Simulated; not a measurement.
# hypothetical GdPd2Pb2: parallel and opposed starts, part 2 of 2

Aim: find out whether hypothetical GdPd2Pb2 carries moments, and which collinear order costs least.

Plane-wave spin-polarised DFT; first run at PBE with U = 4.8 eV on Gd f; each input names its own settings.

So far: Set-up; Coarse relaxation; Relaxation. The relaxed cell has a = 4.762, c = 10.883 Å (conventional setting).

## Step 4: Start 1: ferro +

Level of this step: PBE with U = 4.8 eV on Gd f; plane-wave spin-polarised DFT, collinear, default PAW files, self-consistent single point.

The density is converged from the given moments; the state reached depends on that start.

All moments start parallel, the simplest order.

Contents of input.yaml:

```yaml
crystal:
  lattice:
    - [-2.38075852, 2.38075852, 5.44128889]
    - [2.38075852, -2.38075852, 5.44128889]
    - [2.38075852, 2.38075852, -5.44128889]
  atoms:
    - { symbol: Gd, position: [0.0, 0.0, 0.0], spin: 7.0 }
    - { symbol: Pb, position: [0.63315853, 0.63315853, 0.0] }
    - { symbol: Pb, position: [0.36684147, 0.36684147, 0.0] }
    - { symbol: Pd, position: [0.25, 0.75, 0.5] }
    - { symbol: Pd, position: [0.75, 0.25, 0.5] }
magnetization:
  spin_polarized: true
kpoints:
  mp_grid: { grid: [12, 12, 12] }
hamiltonian:
  xc: pbe
  hubbard: { sites: [{ species: Gd, l: f, u_eff: 4.8 }] }
scf:
  occupations: { method: fermi_dirac, width: 0.05 }
  lower_state_search: "off"
checkpoint:
  write: ground.run
  compress: false
  write_wavefunctions: false
  write_every: 100000
output:
  write_density: true
  write_potential: true
  elf: true
  volumetric_format: npy
```

Command:

```
$ dft run input.yaml --threads 2 --pin off --max-ram 5120MiB --backend cpu --events-out ev --progress --plain --runs-dir out
```

Numbers of over 12 decimals in the logs are rounded to 6 here.

What it wrote:

```text
[...]
Crystal: 5 atoms, lattice volume = 123.365 Å³
Basis set: ecut = 420 eV, 2395 PW (Γ)
Bands: 54, of which v1, the nominal top of the filled ones, is band 41 counted from 1 (40 counted from 0)
Symmetry: 16 space group operations
[...]
k-points: 163 of 1728
[...]
Starting moments: Σ|m| = 7 μB on 1 of 5 sites
[...]
SCF iter   1: F=—  HF=-47123.449286 eV  |F-HF|=—  |Δ(HF+E_count)|=         —  Δρ=4.68e-1 (↑2.45e-1 ↓4.68e-1)  dr2=1.10e3  dr2_m=2.39e1  M=2.005 μB ∫|m|=2.650 μB  β_m=0.30  ethr=3.10e-3  ⟨swp⟩=6.8  Hψ=66710  notcnv=0  defer=10
[...]
SCF iter  15: F=-47092.239029 eV  HF=-47092.239029 eV  |F-HF|=1.32e-8  |Δ(HF+E_count)|=   6.24e-9  Δρ=1.75e-6 (↑1.75e-6 ↓1.54e-6)  dr2=2.22e-8  dr2_m=4.99e-10  M=7.361 μB ∫|m|=7.436 μB  ethr=1.22e-10  ⟨swp⟩=12.0  Hψ=71390  notcnv=0
SCF 1 converged in 15 iterations: F = -47092.239029 eV  dr2 = 2.22e-8
[...]
SCF converged after 15 iterations
Magnetization: 7.3612 μB (44.6806 up, 37.3194 down)
Absolute magnetization: 7.4382 μB (∫|ρ↑−ρ↓|, with the PAW one-centre terms)
[...]
Per-site moments (μB) at R_I (Å): [(7.225399, 1.491284), (-0.00494458, 1.113354), (-0.00494458, 1.113354), (0.00156899, 1.113354), (0.00156899, 1.113354)]
Free energy (F): -47092.239029 eV
[...]
Internal energy: -47092.216237 eV  (E = F + TS)
E sigma→0 (E₀):  -47092.227633 eV
Entropy (-TS):   -0.022792 eV (-4.558 meV/atom)
Fermi energy:    13.426388 eV
[...]
--- Band table (eV; the first three rows and the last of 326) ---
  k-point 0 ↑: bands = [... 37 lower, 10.8308, 11.1723, 11.2781, 11.7981, 11.8594, 12.3182, 12.3182, 13.1369, ... 9 higher]
  k-point 1 ↑: bands = [... 37 lower, 11.0890, 11.1456, 11.2368, 11.5112, 11.8061, 12.3965, 12.4281, 13.0574, ... 9 higher]
  k-point 2 ↑: bands = [... 37 lower, 11.0835, 11.0920, 11.1285, 11.2886, 11.7787, 12.4838, 12.5737, 12.8922, ... 9 higher]
  k-point 162 ↓: bands = [... 37 lower, 14.7783, 14.7925, 14.8107, 14.8107, 14.8366, 14.8878, 14.8878, 14.9233, ... 9 higher]
Occupation matrices written to <dir>
```

Elapsed: 92 s, on 2 threads of Arm Neoverse V2, shared host; peak memory 1.8 GiB.

Site moment by atom:

| atom | site moment (μB) |
| --- | --- |
| Gd1 | 7.23 |
| Pb2 | 0.00 |
| Pb3 | 0.00 |
| Pd4 | 0.00 |
| Pd5 | 0.00 |

The run ends ferromagnetic, with moments up to 7.23 μB.

Spin density in the ac plane of the conventional cell at fractional y = 0.000, with atoms of Gd and Pb and Pd within 0.2 Å of it.

Values in e/Å³, 24 rows by 14 columns, each cell a mean:
```
 9  4  0  0  0  0  0  0  0  0  0  0  2  7
 1  0  0  0  0  0  0  0  0  0  0  0  0  1
 0  0  0  0  0  0  0  0  0  0  0  0  0  0
 0  0  0  0  0  0  0  0  0  0  0  0  0  0
 0  0  0  0  0  0  0  0  0  0  0  0  0  0
 0  0  0  0  0  0  0  0  0  0  0  0  0  0
 0  0  0  0  0  0  0  0  0  0  0  0  0  0
 0  0  0  0  0  0  0  0  0  0  0  0  0  0
 0  0  0  0  0  0  0  0  0  0  0  0  0  0
 0  0  0  0  0  0  0  0  0  0  0  0  0  0
 0  0  0  0  0  0  0  0  0  0  0  0  0  0
 0  0  0  0  0  0  0  0  0  0  0  0  0  0
 0  0  0  0  0  0  0  0  0  0  0  0  0  0
 0  0  0  0  0  0  0  0  0  0  0  0  0  0
 0  0  0  0  0  0  0  0  0  0  0  0  0  0
 0  0  0  0  0  0  0  0  0  0  0  0  0  0
 0  0  0  0  0  0  0  0  0  0  0  0  0  0
 0  0  0  0  0  0  0  0  0  0  0  0  0  0
 0  0  0  0  0  0  0  0  0  0  0  0  0  0
 0  0  0  0  0  0  0  0  0  0  0  0  0  0
 0  0  0  0  0  0  0  0  0  0  0  0  0  0
 0  0  0  0  0  0  0  0  0  0  0  0  0  0
 3  1  0  0  0  0  0  0  0  0  0  0  0  2
12  5  1  0  0  0  0  0  0  0  0  0  2  9
```
Columns run along a (4.8 Å), rows up along c (10.9 Å), edges of the conventional cell, whose origin can differ from the input's. Atoms in or near the plane, at fractional coordinates: Gd at (0.00, 0.00), Pb at (0.00, 0.63), Pb at (0.00, 0.37), Pd at (0.50, 0.25), Pd at (0.50, 0.75).

Valence density in the ac plane of the conventional cell at fractional y = 0.000, with atoms of Gd and Pb and Pd within 0.2 Å of it. It is the smooth field of the valence electrons, not physical close to the nuclei.

Ten even steps from '0' (0 e/Å³) to '9' (13 e/Å³), each cell a mean:
```
74100000000026
21000000000001
00000000000000
00000000000000
00000134200000
00000499610000
00000378510000
32000012100012
74100000000025
42000000000013
10000000000000
00000000000000
00000000000000
11000000000001
63100000000025
63100000000025
11000134200001
00000499610000
00000378510000
00000012100000
00000000000000
00000000000000
32000000000013
95100000000038
```
Columns run along a (4.8 Å), rows up along c (10.9 Å), edges of the conventional cell, whose origin can differ from the input's. Atoms in or near the plane, at fractional coordinates: Gd at (0.00, 0.00), Pb at (0.00, 0.63), Pb at (0.00, 0.37), Pd at (0.50, 0.25), Pd at (0.50, 0.75).

ELF in the ac plane of the conventional cell at fractional y = 0.000, with atoms of Gd and Pb and Pd within 0.2 Å of it. It is the smooth field of the valence electrons, not physical close to the nuclei.

Values, 24 rows by 14 columns, each cell a mean:
```
0.62 0.80 0.70 0.31 0.08 0.10 0.16 0.18 0.14 0.07 0.15 0.54 0.80 0.72
0.73 0.65 0.41 0.16 0.12 0.20 0.24 0.24 0.22 0.15 0.11 0.26 0.56 0.71
0.24 0.19 0.13 0.15 0.23 0.26 0.25 0.24 0.26 0.26 0.19 0.12 0.15 0.22
0.07 0.09 0.16 0.23 0.26 0.26 0.29 0.30 0.27 0.26 0.26 0.20 0.12 0.07
0.16 0.18 0.21 0.23 0.27 0.41 0.49 0.50 0.46 0.32 0.23 0.22 0.20 0.17
0.26 0.25 0.24 0.22 0.33 0.50 0.41 0.35 0.49 0.43 0.24 0.23 0.25 0.26
0.34 0.33 0.29 0.25 0.30 0.48 0.46 0.42 0.49 0.40 0.25 0.27 0.31 0.34
0.15 0.26 0.34 0.29 0.25 0.32 0.43 0.46 0.38 0.27 0.27 0.32 0.30 0.19
0.01 0.10 0.32 0.34 0.29 0.24 0.24 0.25 0.24 0.26 0.32 0.35 0.21 0.03
0.09 0.20 0.35 0.36 0.34 0.28 0.25 0.25 0.26 0.31 0.35 0.37 0.29 0.12
0.32 0.35 0.35 0.34 0.31 0.26 0.23 0.22 0.24 0.29 0.34 0.35 0.35 0.33
0.32 0.32 0.32 0.30 0.25 0.20 0.17 0.16 0.18 0.23 0.28 0.31 0.32 0.32
0.33 0.33 0.33 0.32 0.27 0.22 0.19 0.18 0.20 0.25 0.30 0.33 0.33 0.33
0.26 0.32 0.36 0.35 0.33 0.28 0.25 0.24 0.26 0.31 0.35 0.36 0.35 0.28
0.03 0.14 0.34 0.35 0.32 0.27 0.24 0.24 0.25 0.30 0.34 0.36 0.24 0.06
0.03 0.13 0.32 0.32 0.27 0.24 0.28 0.30 0.26 0.24 0.30 0.34 0.23 0.05
0.26 0.31 0.33 0.27 0.27 0.40 0.49 0.50 0.45 0.31 0.25 0.30 0.34 0.28
0.32 0.30 0.27 0.24 0.33 0.50 0.41 0.35 0.49 0.42 0.25 0.25 0.29 0.31
0.22 0.23 0.23 0.22 0.31 0.49 0.46 0.42 0.50 0.40 0.24 0.22 0.23 0.22
0.12 0.15 0.21 0.24 0.25 0.34 0.44 0.46 0.40 0.29 0.24 0.22 0.17 0.13
0.07 0.08 0.12 0.22 0.27 0.26 0.25 0.25 0.25 0.26 0.25 0.16 0.09 0.07
0.44 0.34 0.18 0.12 0.19 0.25 0.25 0.25 0.26 0.23 0.15 0.14 0.27 0.41
0.78 0.76 0.55 0.20 0.09 0.16 0.21 0.22 0.19 0.12 0.12 0.38 0.69 0.78
0.42 0.78 0.74 0.34 0.08 0.09 0.15 0.16 0.12 0.06 0.17 0.59 0.81 0.59
```
Columns run along a (4.8 Å), rows up along c (10.9 Å), edges of the conventional cell, whose origin can differ from the input's. Atoms in or near the plane, at fractional coordinates: Gd at (0.00, 0.00), Pb at (0.00, 0.63), Pb at (0.00, 0.37), Pd at (0.50, 0.25), Pd at (0.50, 0.75).

## Step 5: Order 2, typed as antiferro q=(1/2,1/2,1/2) +−

Wavevectors q are in fractions of the reciprocal vectors of the first cell as typed.

Opposed moments come next; the k mesh has the same density, so that energies compare.

This order needs a doubled cell of 10 atoms.

input.yaml, the sections that differ from step 4:

```yaml
crystal:
  lattice:
    - [-4.76151704, 4.76151704, 10.88257778]
    - [0.0, 0.0, 10.88257778]
    - [0.0, 4.76151704, 0.0]
  atoms:
    - { symbol: Gd, position: [0.0, 0.0, 0.0], spin: 7.0 }
    - { symbol: Gd, position: [0.5, 0.0, 0.0], spin: -7.0 }
    - { symbol: Pb, position: [0.0, 0.63315853, 0.0] }
    - { symbol: Pb, position: [0.5, 0.63315853, 0.0] }
    - { symbol: Pb, position: [0.0, 0.36684147, 0.0] }
    - { symbol: Pb, position: [0.5, 0.36684147, 0.0] }
    - { symbol: Pd, position: [0.5, 0.75, 0.5] }
    - { symbol: Pd, position: [0.0, 0.75, 0.5] }
    - { symbol: Pd, position: [0.0, 0.25, 0.5] }
    - { symbol: Pd, position: [0.5, 0.25, 0.5] }
kpoints:
  mp_grid: { grid: [6, 12, 12] }
# magnetization, hamiltonian, scf, checkpoint: as in step 4
# output: removed
```

What it wrote:

```text
[...]
Crystal: 10 atoms, lattice volume = 246.730 Å³
Basis set: ecut = 420 eV, 4797 PW (Γ)
Bands: 107, of which v1, the nominal top of the filled ones, is band 82 counted from 1 (81 counted from 0)
Symmetry: 16 space group operations
[...]
k-points: 100 of 864
[...]
Starting moments: Σ|m| = 14 μB on 2 of 10 sites
Starting magnetic order: antiferromagnet; a translation exchanges its spin sublattices: spin-degenerate at every k-point
[...]
SCF iter   1: F=—  HF=-94246.940198 eV  |F-HF|=—  |Δ(HF+E_count)|=         —  Δρ=3.74e-1 (↑3.74e-1 ↓3.74e-1)  dr2=2.21e3  dr2_m=4.76e1  M=0.000 μB ∫|m|=5.179 μB  β_m=0.30  ethr=3.10e-3  ⟨swp⟩=5.9  Hψ=39726  notcnv=0  defer=50
[...]
SCF iter  16: F=-94184.481371 eV  HF=-94184.481371 eV  |F-HF|=5.97e-10  |Δ(HF+E_count)|=   7.63e-9  Δρ=3.00e-7 (↑3.00e-7 ↓3.00e-7)  dr2=1.29e-9  dr2_m=2.21e-11  M=0.000 μB ∫|m|=14.947 μB  ethr=3.19e-11  ⟨swp⟩=1.0  Hψ=27340  notcnv=0
SCF 1 converged in 16 iterations: F = -94184.481371 eV  dr2 = 1.29e-9
[...]
SCF converged after 16 iterations
an eigenvalue changed by more than its tolerance at an iteration that met the thresholds in force, so the SCF went on 1 time: the last check found none over its tolerance
Magnetization: 0.0000 μB (82.0000 up, 82.0000 down)
Absolute magnetization: 14.9618 μB (∫|ρ↑−ρ↓|, with the PAW one-centre terms)
[...]
Per-site moments (μB) at R_I (Å): [(7.232259, 1.491284), (-7.232259, 1.491284), (0.00623771, 1.113354), (-0.00623771, 1.113354), (0.00623771, 1.113354), (-0.00623771, 1.113354), (-4.380854723731729e-17, 1.113354), (-6.823540775752141e-18, 1.113354), (-6.103941216055987e-17, 1.113354), (4.7092674299195746e-17, 1.113354)]
Free energy (F): -94184.481371 eV
[...]
Internal energy: -94184.434565 eV  (E = F + TS)
E sigma→0 (E₀):  -94184.457968 eV
Entropy (-TS):   -0.046806 eV (-4.681 meV/atom)
Fermi energy:    13.418117 eV
[...]
Occupation matrices written to <dir>
```

Run time: 2.9 min. Hardware: 2 threads; peak memory 3.7 GiB; 5.5 min of CPU time.

Site moment by atom:

| atom | site moment (μB) |
| --- | --- |
| Gd1 | 7.23 |
| Gd2 | -7.23 |
| Pb3 | 0.01 |
| Pb4 | -0.01 |
| Pb5 | 0.01 |
| Pb6 | -0.01 |
| Pd7 | 0.00 |
| Pd8 | 0.00 |
| Pd9 | 0.00 |
| Pd10 | 0.00 |

The run ends antiferromagnetic, with moments up to 7.23 μB, 0.331 meV an atom below the first run in free energy.

## Step 6: Run 3 (antiferro q=(0,0,1/2) +−)

The density is converged from the given moments; the state reached depends on that start.

The cell is doubled to 10 atoms to hold this order.

This run holds the same structure in another cell (a 12.797 → 6.399 Å, b 10.883 → 6.399 Å, c 4.762 → 12.797 Å, α 90.0 → 136.3°, β 68.2 → 136.3°, γ 31.7 → 63.5°).

input.yaml, the sections that differ from step 5:

```yaml
crystal:
  lattice:
    - [-2.38075852, 2.38075852, 5.44128889]
    - [2.38075852, -2.38075852, 5.44128889]
    - [4.76151704, 4.76151704, -10.88257778]
  atoms:
    - { symbol: Gd, position: [0.0, 0.0, 0.0], spin: 7.0 }
    - { symbol: Gd, position: [0.0, 0.0, 0.5], spin: -7.0 }
    - { symbol: Pb, position: [0.63315853, 0.63315853, 0.0] }
    - { symbol: Pb, position: [0.63315853, 0.63315853, 0.5] }
    - { symbol: Pb, position: [0.36684147, 0.36684147, 0.0] }
    - { symbol: Pb, position: [0.36684147, 0.36684147, 0.5] }
    - { symbol: Pd, position: [0.25, 0.75, 0.25] }
    - { symbol: Pd, position: [0.25, 0.75, 0.75] }
    - { symbol: Pd, position: [0.75, 0.25, 0.25] }
    - { symbol: Pd, position: [0.75, 0.25, 0.75] }
kpoints:
  mp_grid: { grid: [12, 12, 6] }
# magnetization, hamiltonian, scf, checkpoint: as in step 5
```

What it wrote:

```text
[...]
Crystal: 10 atoms, lattice volume = 246.730 Å³
Basis set: ecut = 420 eV, 4811 PW (Γ)
Bands: 107, of which v1, the nominal top of the filled ones, is band 82 counted from 1 (81 counted from 0)
Symmetry: 8 space group operations
[...]
k-points: 154 of 864
[...]
Starting moments: Σ|m| = 14 μB on 2 of 10 sites
[...]
Free energy (F): -94184.480836 eV
[...]
Internal energy: -94184.435091 eV  (E = F + TS)
E sigma→0 (E₀):  -94184.457963 eV
Entropy (-TS):   -0.045745 eV (-4.574 meV/atom)
Fermi energy:    13.422491 eV
[...]
Occupation matrices written to <dir>
[key lines of the parts left out:]
SCF converged after 17 iterations
Magnetization: 0.0000 μB (82.0000 up, 82.0000 down)
```

Elapsed: 3.5 min, on 2 threads; peak memory 4.5 GiB; 6.9 min of CPU time.

Site moment by atom:

| atom | site moment (μB) |
| --- | --- |
| Gd1 | 7.23 |
| Gd2 | -7.23 |
| Pb3 | 0.00 |
| Pb4 | 0.00 |
| Pb5 | 0.00 |
| Pb6 | 0.00 |
| Pd7 | 0.00 |
| Pd8 | 0.00 |
| Pd9 | 0.00 |
| Pd10 | 0.00 |

The run ends antiferromagnetic, with moments up to 7.23 μB, 0.278 meV an atom below the first run in free energy.

## Step 7: Start 4: antiferro q=(0,1/2,0) +−

The cell is doubled to 10 atoms to hold this order.

This run holds the same structure in another cell (b 6.399 → 12.797 Å, c 12.797 → 6.399 Å).

input.yaml, the sections that differ from step 6:

```yaml
crystal:
  lattice:
    - [-2.38075852, 2.38075852, 5.44128889]
    - [4.76151704, -4.76151704, 10.88257778]
    - [2.38075852, 2.38075852, -5.44128889]
  atoms:
    - { symbol: Gd, position: [0.0, 0.0, 0.0], spin: 7.0 }
    - { symbol: Gd, position: [0.0, 0.5, 0.0], spin: -7.0 }
    - { symbol: Pb, position: [0.63315853, 0.316579265, 0.0] }
    - { symbol: Pb, position: [0.63315853, 0.816579265, 0.0] }
    - { symbol: Pb, position: [0.36684147, 0.183420735, 0.0] }
    - { symbol: Pb, position: [0.36684147, 0.683420735, 0.0] }
    - { symbol: Pd, position: [0.25, 0.375, 0.5] }
    - { symbol: Pd, position: [0.25, 0.875, 0.5] }
    - { symbol: Pd, position: [0.75, 0.125, 0.5] }
    - { symbol: Pd, position: [0.75, 0.625, 0.5] }
kpoints:
  mp_grid: { grid: [12, 6, 12] }
# magnetization, hamiltonian, scf, checkpoint: as in step 6
```

What it wrote:

```text
Gd: projections on atomic orbitals take those of the free atom [Kr 4d10] 4f7 5s2 5p6 5d1 6s2, of charge +0.00 (hamiltonian.pseudopotentials.projection_atoms); the dataset's partial waves leave at most 2.5e-4 of an orbital's norm unspanned inside its sphere
Pb: projections on atomic orbitals take those of the free atom [Xe 4f14] 5d10 6s2 6p2, of charge +0.00 (hamiltonian.pseudopotentials.projection_atoms); the dataset's partial waves leave at most 2.1e-5 of an orbital's norm unspanned inside its sphere
[...]
with nothing else changed it takes a maximum of at least 6.06 GiB, with nothing to spare, and 6.67 GiB leaves up to a tenth: --max-ram 6.67GiB where that set the maximum, else more of the term that did, and with no share typed, where 6.67 GiB is over 0.88 of the host's memory or its container's limit, a share of 0.88 or more that holds the maximum too (--max-ram-frac F), where one does; The budget is ten elevenths of [...]
```

Elapsed: 10 s, on 2 threads; peak memory 2.2 GiB.

The run ended with an error.

The program's message: “Error: memory limit exceeded: the `cold-start seed` phase needs 6.06 GiB against the run's memory maximum of 5.00 GiB; largest carriers: wavefunctions 3.72 GiB, hubbard atomic tables 1.84 GiB, unmodel …”

The program's reason: memory limit exceeded: the `cold-start seed` phase needs 6.06 GiB against the run's memory maximum of 5.00 GiB.

## Step 8: Energies of the orders

Lowest of the starts tried; no proof of the ground state. Ranking, by row:

| typed order | final state | order kept | energy over the lowest (meV an atom) | energy (meV a magnetic atom) | largest moment (μB) | net moment (μB a cell) | atoms |
| --- | --- | --- | --- | --- | --- | --- | --- |
| antiferro q=(1/2,1/2,1/2) +- | antiferromagnetic | yes | 0 | 0 | 7.232 | 0 | 10 |
| antiferro q=(0,0,1/2) +- | antiferromagnetic | yes | 0.053 | 0.267 | 7.231 | 0 | 10 |
| ferro + | ferromagnetic | yes | 0.331 | 1.656 | 7.225 | 7.361 | 5 |

## Step 9: What came out

* lowest state found: antiferromagnetic (typed antiferro q=(1/2,1/2,1/2) +−)
* largest site moment in that state: 7.23 μB
* net moment a cell in that state: 0 μB
* next state: antiferromagnetic, 0.267 meV a magnetic atom higher

Of the runs that finished, the antiferromagnetic state from the start «antiferro q=(1/2,1/2,1/2) +−» lies lowest, with moments up to 7.23 μB, 0.27 meV a magnetic atom below the next, another antiferromagnetic state. The two lowest states lie so close that the mesh, the functional or spin–orbit coupling could swap them. The moments on Gd change by no more than 1 % between the orders, so they keep their size. Not in the ranking, since the run did not finish: «antiferro q=(0,1/2,0) +−». These are free energies at a smearing of 0.05 eV. Over both relaxations the volume changed by +20.3 %. The shortest Gd–Gd distance went from 4.41 to 4.76 Å.

**Limits.** Only free energies at a smearing of 0.05 eV are compared; with states at the Fermi level the differences shift at zero width. Only the starts of this study were tried; further patterns, canted and longer-period orders are not in the ranking. The program's own search for lower states was off in the run that this rests on. The 4f shell is half filled, so it carries no orbital moment to first order.

[Logs and program files are shortened in this print: banners, set-up blocks, solver, clock and traceback lines can be left out without a mark of their own.]

[Logs are printed without paths, hosts, clocks, repeated set-up lines and the standing remarks that a program may print on its own settings, such as how far it seeks lower states.]

[Hosts, paths, dates, database ids (printed as entryN), source tags and the programs' standing remarks are cut or masked in the printed files.]

[Where a cell is said to come from a database of computed structures, the database is the Materials Project.]
